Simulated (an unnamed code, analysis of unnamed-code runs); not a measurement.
# Ge_Si (+1) in a 72-atom cell of SiO2 (P3_121), part 2 of 2

One charge state (+1) of a substitutional impurity in SiO2 (P3_121), run in a cell of 72 host atoms with 1 Si taken out and 1 Ge put in.

unnamed code; plane-wave PAW DFT, PBE; relaxation and single points of a defect supercell at fixed charge in a uniform background.

So far: The starting structure; Relaxing the atoms, PBE.

### Step 3. Levels and charges at this geometry

Level of this step: plane-wave PAW DFT, PBE; single point of a charged defect supercell on the structure relaxed with PBE; PAW set soft_1 (unnamed code).

This run also reports how far each state near the gap is spread, and the spin density at the nuclei.

Contents of qp1_M1.point/input.yaml:

```yaml
crystal:
  checkpoint: "../qp1_M1.relax_smeared.run"
  host: checkpoint
total_charge: 1
basis:
  ecutwfc: 420
  xc_grid: 2
hamiltonian:
  xc: pbe
  pseudopotentials: { kind: paw, paw: { folder: soft_1 } }
kpoints:
  mp_grid: { grid: [1, 1, 1] }
magnetization:
  spin_polarized: true
  initial_magnetization: 1
  spin_locking: { lock_magnetization: hard }
scf:
  occupations: { method: fermi_dirac, width: 0.01 }
  max_iter: 80
output:
  forces: true
  eigenvalues: true
  charged_corrections:
    epsilon: [2.49, 2.49, 2.52]
    static_epsilon: [4.64, 4.64, 4.86]
    defect_position: [0.261765, 0.261765, 0.5]
  eigenstates: { localisation: true }
  populations: true
  efg: {}
  band_densities: [{ bands: [v1, v1] }, { bands: [c1, c1] }]
  write_density: true
  write_potential: true
  volumetric_format: npy
checkpoint:
  read: "../qp1_M1.relax_smeared.run"
  write: "../qp1_M1.point.run"
  compress: false
  write_wavefunctions: false
  write_every: 100000
```

Launch:

```
> dft run input.yaml --threads 4 --pin off --max-ram 7536MiB --backend cpu --events-out ev --progress --plain --runs-dir out
```

Numbers of over 12 decimals in the logs are rounded to 6 here.

What it wrote:

```text
[...]
crystal.checkpoint: the structure is that of <dir>, a `relax` run, at its step 9: its result, under pbe at a charge of 1 e; 72 atoms read, 0 with a starting moment; crystal.structure_sha256 for this input is
[...]
Crystal: 72 atoms, lattice volume = 962.188 Å³
Basis set: ecut = 420 eV, 18793 PW (Γ), exchange–correlation on 144×144×150 points (8 copies of the dense FFT grid, shifted against one another)
Bands: 269, of which v1, the nominal top of the filled ones, is band 197 counted from 1 (196 counted from 0)
Symmetry: 1 space group operations
[...]
k-points: 1
[...]
Starting moments: Σ|m| = 1 μB on 72 of 72 sites; this step starts from the density that it was given
[...]
SCF iter   1: F=—  HF=-46235.568588 eV  |F-HF|=—  |Δ(HF+E_count)|=         —  Δρ=2.68e-7 (↑2.61e-7 ↓2.68e-7)  dr2=2.83e-9  dr2_m=1.01e-10  M=1.000 μB ∫|m|=1.105 μB  β_m=0.30  ethr=2.29e-12  ⟨swp⟩=3.0  Hψ=1286  notcnv=0
[...]
SCF iter   2: F=-46235.568588 eV  HF=-46235.568588 eV  |F-HF|=9.17e-10  |Δ(HF+E_count)|=  5.38e-10  Δρ=1.97e-7 (↑1.92e-7 ↓1.97e-7)  dr2=1.64e-9  dr2_m=5.52e-11  M=1.000 μB ∫|m|=1.105 μB  ethr=1.00e-12  ⟨swp⟩=6.0  Hψ=2352  notcnv=0
SCF 1 converged in 2 iterations: F = -46235.568588 eV  dr2 = 1.64e-9
[...]
SCF converged after 2 iterations
Magnetization: 1.0000 μB (197.0000 up, 196.0000 down)
Absolute magnetization: 1.1051 μB (∫|ρ↑−ρ↓|, with the PAW one-centre terms)
[...]
Per-site moments (μB) at R_I (Å): [(-0.000460235, 0.671162), (-0.000237866, 0.670096), (-0.000371169, 0.670210), [... 69 left out ...]
Free energy (F): -46235.568588 eV
[...]
Internal energy: -46235.554460 eV  (E = F + TS)
E sigma→0 (E₀):  -46235.561524 eV
Entropy (-TS):   -0.014128 eV (-0.196 meV/atom)
Fermi energy:    2.017147 (↑ 4.690801, ↓ 2.016877) eV
[...]
--- Forces (eV/Å), atoms counted from 1 ---
  atom   1  Si     0.00084682     0.00134190    -0.00084810
  atom   2  Si    -0.00012953     0.00060667    -0.00070511
  [... 1 atom left out ...]
  atom   4  O      0.00007467    -0.00021233     0.00076757
  [... 4 atoms left out ...]
  atom   9  O      0.00022559     0.00006157     0.00023636
  atom  10  Ge     0.00019763    -0.00141953     0.00033707
  [... 1 atom left out ...]
  atom  12  Si     0.00015051    -0.00025803     0.00013938
  [... 1 atom left out ...]
  atom  14  O      0.00006400     0.00057687    -0.00035455
  [... 1 atom left out ...]
  atom  16  O     -0.00066974     0.00042719    -0.00089239
  [... 13 atoms left out ...]
  atom  30  Si     0.00071784     0.00036217     0.00103096
  [... 7 atoms left out ...]
  atom  38  Si     0.00066732     0.00076022     0.00055251
  [... 6 atoms left out ...]
  atom  45  O     -0.00001482     0.00015439     0.00044466
  [... 27 atoms left out ...]
  max |Σ_I F_I| component: 2.65e-6 eV/Å
--- PAW observables at the nuclei: V_zz in 10²¹ V/m², potentials from the cell's mean, atoms counted from 1 ---
  [... 2 lines on atoms farther from the defect left out ...]
  atom   2  Si V_zz =    +0.659396   η = 0.9789   by run symmetry: allowed
            electrostatic potential = -1354.166966 V   contact ρ = 12867.184273 e/Å³   contact ρ_s (e/Å³): all electrons -0.012718, valence -0.012971
  [... 2 lines on atoms farther from the defect left out ...]
  atom   4  O  V_zz =   +11.427132   η = 0.3622   by run symmetry: allowed
[...]
atom   9  O  V_zz =   +11.653248   η = 0.2868   by run symmetry: allowed
[...]
atom  10  Ge V_zz =    +1.303608   η = 0.4431   by run symmetry: allowed
[...]
atom  12  Si V_zz =    +0.660114   η = 0.9767   by run symmetry: allowed
[...]
atom  14  O  V_zz =   +11.653469   η = 0.2868   by run symmetry: allowed
[...]
atom  16  O  V_zz =   +11.428471   η = 0.3620   by run symmetry: allowed
[...]
atom  30  Si V_zz =    +0.865053   η = 0.1515   by run symmetry: allowed
[...]
atom  38  Si V_zz =    +0.865052   η = 0.1503   by run symmetry: allowed
[...]
atom  45  O  V_zz =    +9.561463   η = 0.2254   by run symmetry: allowed
[...]
F Makov-Payne    = n/a  (the rows are of the electrons' constant alone; dft place-levels tells what screens the charge)
[...]
--- Band table (eV) ---
[...]
--- Löwdin populations: 72 sites ---
  site symbol       q [e]    m [muB]
     0     Si      2.2585    -0.0036
     1     Si      2.2714    -0.0018
  [... 1 atom left out ...]
     3      O      6.7100     0.0130
  [... 4 atoms left out ...]
     8      O      6.7086     0.0152
     9     Ge     12.4209    -0.0017
  [... 1 atom left out ...]
    11     Si      2.2714    -0.0018
  [... 1 atom left out ...]
    13      O      6.7086     0.0152
  [... 1 atom left out ...]
    15      O      6.7100     0.0130
  [... 13 atoms left out ...]
    29     Si      2.2702    -0.0023
  [... 7 atoms left out ...]
    37     Si      2.2702    -0.0023
  [... 6 atoms left out ...]
    44      O      6.7464     0.0111
  [... 27 atoms left out ...]
  spilling = 0.013047 (of n_electrons = 393.000000)
--- Band densities, each state counted as filled ---
  window                                       electrons  max residual (eV)  cut levels
  bands: [v1, v1]                    1.000000 + 1.000000             1.5e-8           0
  bands: [c1, c1]                    1.000000 + 1.000000             6.3e-6           0
```

Elapsed: 15 s, on 4 threads of Arm Neoverse V2, shared host; peak memory 1.6 GiB; 56 s of CPU time.

From eigenstates.tsv, first k-point; energies on the run's zero. The participation number counts the atoms that a state is spread over, of 72; bands count from 0.

```csv
spin,band,energy (eV),occupation,participation,largest share on,share
down,190,1.836,1.00,31.7,O62,0.05
down,191,1.874,1.00,36.0,O67,0.05
down,192,1.885,1.00,25.1,O59,0.07
down,193,1.904,1.00,46.1,O34,0.03
down,194,1.994,0.91,38.5,O6,0.05
down,195,2.003,0.80,38.9,O62,0.05
down,196,2.026,0.29,37.3,O22,0.04
down,197,7.418,0.00,26.5,Ge10,0.13
down,198,8.500,0.00,18.1,Ge10,0.18
down,199,9.599,0.00,62.3,O8,0.02
down,200,9.732,0.00,48.9,O68,0.04
up,191,1.832,1.00,27.0,O59,0.07
up,192,1.835,1.00,41.3,O67,0.05
up,193,1.862,1.00,44.4,O15,0.04
up,194,1.953,1.00,40.5,O25,0.04
up,195,1.964,1.00,36.8,O6,0.05
up,196,1.966,1.00,38.6,O62,0.05
up,197,7.409,0.00,26.5,Ge10,0.13
up,198,8.491,0.00,18.1,Ge10,0.18
up,199,9.585,0.00,62.3,O8,0.02
up,200,9.719,0.00,48.9,O68,0.04
up,201,9.839,0.00,64.6,O26,0.02
```

Valence electrons by atom (Löwdin), nearest atoms first, with the excess over far atoms of the same element, which can also hold differences between inequivalent host sites (the log counts sites from 0):

```csv
atom,distance from the centre (Å),electrons,excess
Ge10,0.05,12.421,-
O16,1.72,6.710,-0.030
O4,1.72,6.710,-0.030
O14,1.78,6.709,-0.031
O9,1.78,6.709,-0.031
Si2,3.12,2.271,0.011
Si12,3.12,2.271,0.011
Si30,3.18,2.270,0.010
```

The atoms' spheres hold 0.79 of the 1 μB, none over 0.03 μB.

Isotropic hyperfine couplings from the contact spin densities (Fermi contact term with core polarisation, no dipolar part), the largest:

```csv
atom,isotope,distance from the centre (Å),contact spin density (e/Å³),A (MHz)
Si19,29Si,7.45,-0.0280,3.7
Si37,29Si,7.44,-0.0279,3.7
Si47,29Si,4.45,-0.0239,3.1
Si21,29Si,4.45,-0.0238,3.1
Si46,29Si,4.95,-0.0224,2.9
Si28,29Si,4.95,-0.0224,2.9
Si48,29Si,4.91,-0.0206,2.7
Si20,29Si,4.91,-0.0206,2.7
Si3,29Si,4.44,-0.0195,2.6
Si11,29Si,4.43,-0.0194,2.6
```

Spin density in the ac plane at fractional y = 0.262, through the centre, with atoms of Si and O and Ge within 0.45 Å of it.

Ten even steps from '_' (-0.06 × 1e-2 e/Å³) to '@' (2.51 × 1e-2 e/Å³), each cell a mean:
```
______....__________..@@@@::______________________==**::
____..==++..________::%%##..______..::..______..++##==..
______::==::________::::__________::%%##::____..==++..__
________....______________________..====..______________
________________________________________________________
________________________________________________________
________________________________________________________
________________________________________________________
________________________________________________________
________________________________________________________
________________________________________________________
______________________....______________________________
______________________==##::______________________::--..
________..____________--==..________....________..==--__
______..--::______________________..****::________..____
________....______________________..----..______________
________________________________________________________
________________________________________________________
________________________________________________________
________________________________________________________
________________________________________________________
________________________________________________________
________________________________________________________
______________________....________________________....__
```
Columns run along a (10.0 Å), rows up along c (11.0 Å). Atoms in or near the plane, at fractional coordinates: Si at (0.26, 0.00), Si at (0.00, 0.33), O at (0.44, 0.44), Ge at (0.27, 0.50), Si at (0.00, 0.83), O at (0.13, 0.90), O at (0.42, 0.93), Si at (0.76, 0.00), Si at (0.51, 0.33), O at (0.93, 0.44), Si at (0.77, 0.50), Si at (0.50, 0.83), O at (0.92, 0.93).

Valence density in the ac plane at fractional y = 0.262, through the centre, with atoms of Si and O and Ge within 0.45 Å of it. It is the smooth field of the valence electrons, not physical close to the nuclei.

Ten steps, logarithmic in the rise over the least value, from '0' (0 e/Å³) to '9' (29 e/Å³), each cell a mean:
```
1011222113454210012211134542
1123442113565311234421135653
1134542112344311245421123443
0123321000112111233210001121
1111100000001111111000000011
2210000000000122100000000001
1110000000000122100000000001
1100000000000011000000000000
0000000100000000000000000000
0000001111000000000011100000
0000013542100000000111110000
0000027984222100000110012221
1001126873355420012221124553
2112333322356421124432124664
1123442101234321235531112443
1123332000011111233320001121
1111110000001111111100000011
2210000000000122100000000001
2110000000000111100000000001
1100000000000011000000000000
0000000000000000000000000000
0000001110000000000011100000
0000011111000000000111110000
0000111011221000001110112210
```
Columns run along a (10.0 Å), rows up along c (11.0 Å). Atoms in or near the plane, at fractional coordinates: Si at (0.26, 0.00), Si at (0.00, 0.33), O at (0.44, 0.44), Ge at (0.27, 0.50), Si at (0.00, 0.83), O at (0.13, 0.90), O at (0.42, 0.93), Si at (0.76, 0.00), Si at (0.51, 0.33), O at (0.93, 0.44), Si at (0.77, 0.50), Si at (0.50, 0.83), O at (0.92, 0.93).

Electrostatic potential energy in the ac plane at fractional y = 0.262, through the centre, with atoms of Si and O and Ge within 0.45 Å of it. With pseudopotentials it is smooth inside the atoms' cores, unlike the true potential.

Ten even steps from '_' (-33 eV) to '@' (9 eV), each cell a mean:
```
@@@@@@%%##==__::..::--..==%%@@@@@@@@##==__::..::--..==%%
####%%++::--==--==**..____++####%%**--====--==++..____++
..::++--..::##%%%%%%**----::..::++--..--##%%%%%%**----::
--..::****%%@@@@@@@@@@##--..--..::****%%@@@@@@@@@@##--__
::__--##@@@@@@@@@@@@@@%%==__..__--##@@@@@@@@@@@@@@%%==__
--==##%%@@@@@@@@@@@@@@%%##++--==##%%@@@@@@@@@@@@@@%%##++
%%%%@@@@@@@@@@@@@@@@@@@@@@%%%%%%@@@@@@@@@@@@@@@@@@@@@@%%
@@@@@@@@@@@@@@@@@@@@@@@@@@@@@@@@@@@@@@@@@@@@@@@@@@@@@@@@
@@@@@@@@@@@@@@@@@@@@@@@@@@@@@@@@@@@@@@@@@@@@@@@@@@@@@@@@
@@@@@@@@@@%%##**##%%@@@@@@@@@@@@@@@@@@%%%%####%%@@@@@@@@
@@@@@@@@%%**------++##@@@@@@@@@@@@@@%%**--....==##@@@@@@
@@@@@@@@##==--====--**%%%%@@@@@@@@@@%%==__==::..**%%%%@@
@@@@@@@@##==--==----==....++%%@@@@@@%%++..::....--__..**
##%%%%%%**++++====**++____--**##%%##======----**::____--
..::++++::--##%%%%%%%%**==::....++==....**%%%%%%##==--::
--..::**++**@@@@@@@@@@%%==__--....**++**@@@@@@@@@@%%==__
..__--##@@@@@@@@@@@@@@%%++....__::##%%@@@@@@@@@@@@%%==__
--==**%%@@@@@@@@@@@@@@@@##++====**%%@@@@@@@@@@@@@@%%##++
%%%%@@@@@@@@@@@@@@@@@@@@@@%%%%%%@@@@@@@@@@@@@@@@@@@@@@%%
@@@@@@@@@@@@@@@@@@@@@@@@@@@@@@@@@@@@@@@@@@@@@@@@@@@@@@@@
@@@@@@@@@@@@@@@@@@@@@@@@@@@@@@@@@@@@@@@@@@@@@@@@@@@@@@@@
@@@@@@@@@@%%######%%@@@@@@@@@@@@@@@@@@%%######%%@@@@@@@@
@@@@@@@@%%**::....++%%@@@@@@@@@@@@@@%%**::....++%%@@@@@@
@@@@@@@@##--..++::..##%%@@@@@@@@@@@@##--..++::::##%%@@@@
```
Columns run along a (10.0 Å; values clipped at the 3rd and 97th percentile), rows up along c (11.0 Å). Atoms in or near the plane, at fractional coordinates: Si at (0.26, 0.00), Si at (0.00, 0.33), O at (0.44, 0.44), Ge at (0.27, 0.50), Si at (0.00, 0.83), O at (0.13, 0.90), O at (0.42, 0.93), Si at (0.76, 0.00), Si at (0.51, 0.33), O at (0.93, 0.44), Si at (0.77, 0.50), Si at (0.50, 0.83), O at (0.92, 0.93).

From the caveats of place-levels on the PBE run of this state at the zone centre alone, each cut to its opening words:

- charge +1 (1 μB): it parts from the run at its places by a charge that spreads by about 3.8 Å along one vector (1.5 Å or more is wide), by its potential at epsilon [2.49, 2.49, [...]
- charge +1 (1 μB): its only k-point is the zone centre, where a defect's energies can be off by tenths of an eV or more
- charge +1 (1 μB): a band-filling correction moves a carrier to the host's band edge, which changes its energy by -0.230 eV
- charge +1 (1 μB): flagged: stability check not made

### Step 4. Results

| Property | Result |
| --- | --- |
| charge | +1 |
| total moment | 1.00 μB, locked in the input |
| energy gained in the first finished relaxation of this state as set up | 3.82 eV, from the randomly displaced start |
| largest displacement from the ideal sites | 0.22 Å |
| neighbours of Ge10 | O 1.75, O 1.75, O 1.75, O 1.75, Si 3.15, Si 3.15, Si 3.16, Si 3.16 Å |
| move of Ge10 off its site | 0.05 Å |
| states at the filling edge | filled in part |

At charge +1 the cell relaxes by 3.82 eV from its start (a figure that depends in part on that start) in its first finished relaxation; after the last one (PBE) atoms stand up to 0.22 Å from the ideal sites. place-levels (PBE) holds charge +1 at 1 μB, and puts (+1/0) at 0.00 eV (with band filling) above the valence top, with a gap of 5.68 eV. The energy fell by 3.816 eV from the randomly displaced start; against the sites as typed, O14 ends farthest off, by 0.22 Å, once the mean shift is taken out. Against a neutral run at the same places, place-levels reads the difference in charge as wide (3.76 Å where it is widest against the cell, wide from 1.51 Å); the carrier so read can be that of either run. Under PBE at the zone centre alone, some levels at the filling edge are filled in part, under a smearing of 0.01 eV. Under PBE at the zone centre alone, the place-levels run that reads this state adds a band-filling term of -0.23 eV, which it does where it finds carriers beyond a band edge of the host. Under PBE the spin or a carrier reads as spread out; as far as it is, those hyperfine couplings shrink as the cell grows and aren't those of a centre alone. What this leaves open: sampling at the zone centre alone can move energies of charged and open-shell states by tenths of an eV or more in cells of this size; PBE makes the gap too small and tends to spread out bound carriers.

[Logs are printed without paths, hosts, clocks, repeated set-up lines and the standing remarks that a program may print on its own settings, such as how far it seeks lower states.]

[Hosts, paths, dates, database ids (printed as entryN), source tags and the programs' standing remarks are cut or masked in the printed files.]

[A defect's name tells the site on which it was built; relaxed atoms can leave that site.]

[For some hosts the program warned that the k-mesh of the response run may be too coarse for force constants and the static dielectric constant; such warnings are not shown here.]
